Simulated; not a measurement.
The system is SnTe, space group Fm-3m.

```xyz
2
Lattice="0.0000 3.1178 3.1178 3.1178 0.0000 3.1178 3.1178 3.1178 0.0000" Properties=species:S:1:pos:R:3 pbc="T T T"
Sn    0.0000    0.0000    0.0000
Te    3.1178    3.1178    3.1178
```

Computed with an electronic-structure code: DFT LDA, scalar-relativistic, plane waves, PAW; PAW set soft_1. Run with cutoff 420 eV, 12×12×12 k-mesh, Gaussian occupations, smearing width 0.01 eV, search for lower states off, third order supercell 2×2×2, pair cutoff 3.268 Å, distances inside cutoff 1, atoms in the supercell 16, q-mesh of the transport sums 11×11×11, isotopes natural, 4×4×4 q-mesh, PAW set soft 1. The dipole–dipole term is absent, so optical branches near the zone centre lack their LO–TO splitting and κ is less certain. The conductivities include the coherence part between close branches; the shares for grains, isotopes, branches and paths are of the relaxation-time populations alone. Cubic couplings among atoms farther apart than the pair cutoff are dropped, and neither the cutoff nor the q-mesh was shown to be converged here.

The database entry behind the starting cell differs from later determinations by our own check (about 0.3 % short), so it need not match the best structure at ambient conditions.

Question: Give the lattice thermal conductivity against temperature at this level of theory.

Above the Debye range the phonon population grows as T, so three-phonon scattering makes the conductivity fall about as 1/T. The lattice thermal conductivity is 5.65 W/m/K at 300 K (RTA xx), going as T^-0.9 above 200 K; 7.41 W/m/K at 300 K (full xx), going as T^-0.9 above 200 K.

Table of lattice thermal conductivity by temperature:

| temperature (K) | RTA xx (W/m/K) | full xx (W/m/K) |
| --- | --- | --- |
| 50 | 25.3 | 31.3 |
| 100 | 15.0 | 19.2 |
| 150 | 10.6 | 13.8 |
| 200 | 8.21 | 10.7 |
| 300 | 5.65 | 7.41 |
| 400 | 4.32 | 5.68 |
| 500 | 3.50 | 4.62 |
| 600 | 2.96 | 3.90 |
| 800 | 2.27 | 2.99 |

Measured cost of this study's runs, whether or not they are used above (LDA, SnTe, cutoff 420 eV), all on 1 × NVIDIA GB200 (shared by up to 2 runs) with 18 threads of Arm Neoverse V2, shared host:

| run | atoms | k-mesh | q-mesh | third-order supercell | dense mesh | wall time |
| --- | --- | --- | --- | --- | --- | --- |
| SCF | 2 | 6×6×6 | – | – | – | 1.1 s |
| cell relaxation | 2 | 10×10×10 | – | – | – | 3.5 s |
| cell relaxation | 2 | 12×12×12 | – | – | – | 3.9 s |
| finite-displacement phonons and thermal conductivity (altered settings) | 2 in the unit cell | 12×12×12 | 4×4×4 | 2×2×2 | 11×11×11 | 96 s |
| finite-displacement phonons and thermal conductivity | 2 in the unit cell | 12×12×12 | 6×6×6 | 3×3×3 | 17×17×17 | 13 min |

[Logs are printed without paths, hosts, clocks, repeated set-up lines and the standing remarks that a program may print on its own settings, such as how far it seeks lower states.]

[Hosts, paths, dates, database ids (printed as entryN), source tags and the programs' standing remarks are cut or masked in the printed files.]

[A step with changed settings may run another functional than the one named; its input shows which.]
